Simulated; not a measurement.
Two G0W0 runs on CdGa2Se4 (I-4).

Symmetry: I-4, No. 82, tetragonal system. Conventional cell: a = 5.743 Å, b = 5.743 Å, c = 10.730 Å, α = 90.00°, β = 90.00°, γ = 90.00°. Nearest to Cd lie 4 Se at 2.62 Å. Ga has 4 Se at 2.41 Å nearest. Se has 2 Ga at 2.41 Å and 1 Cd at 2.62 Å nearest. Farther neighbours and most contacts between anions are not listed.

```xyz
7
Lattice="-2.8715 2.8715 5.3650 2.8715 -2.8715 5.3650 2.8715 2.8715 -5.3650" Properties=species:S:1:pos:R:3 pbc="T T T"
Cd    0.0000    0.0000    0.0000
Ga    0.0000    2.8715    2.6825
Ga    0.0000    0.0000    5.3650
Se    1.5736    1.4823    1.4884
Se   -1.3892    1.2979    3.8766
Se    1.2979    1.3892    6.8534
Se    4.2607    1.5736   -1.4884
```

Geometry: measured cell, ions relaxed with LDA. The runs that relaxed it are not among those shown.

The first (start LDA, 4×4×4 mesh, 159 empty bands, screening to 54 eV, PAW set soft_1 files; 1 × NVIDIA GB200 (shared by 2 runs) with 24 threads of Arm Neoverse V2, shared host) gave, on its mesh: starting gap 1.29 eV, G0W0 gap 2.28 eV, RPA ε∞ (mean) 8.26, 8.5 s.

**Question.** The second changes empty bands from 159 to 450 and screening cutoff (eV) from 54 to 108. What does it give?

It gave: starting gap 1.29 eV, G0W0 gap 2.35 eV, RPA ε∞ (mean) 8.18, 26 s. The G0W0 gap moves by +0.06 eV, +0.00 eV from the start and +0.06 eV from the correction. Σc changes by −0.37 eV at the valence top and −0.31 eV at the conduction bottom, and Σx − Vxc between them by +0.00 eV.

Limits: not at the basis limit; no spin-orbit coupling.

[Paths, hosts, dates, memory and timing lines, banners, echoed tables and standing remarks are left out of the program output.]

[Logs are printed without paths, hosts, clocks, repeated set-up lines and the standing remarks that a program may print on its own settings, such as how far it seeks lower states.]

[Runs of the session that timed out or met a known fault of the program may be left out.]

[Cells called generated may have been cut or substituted from an entry of the Crystallography Open Database or the Materials Project.]

[Hosts, paths, dates, database ids (printed as entryN), source tags and the programs' standing remarks are cut or masked in the printed files.]
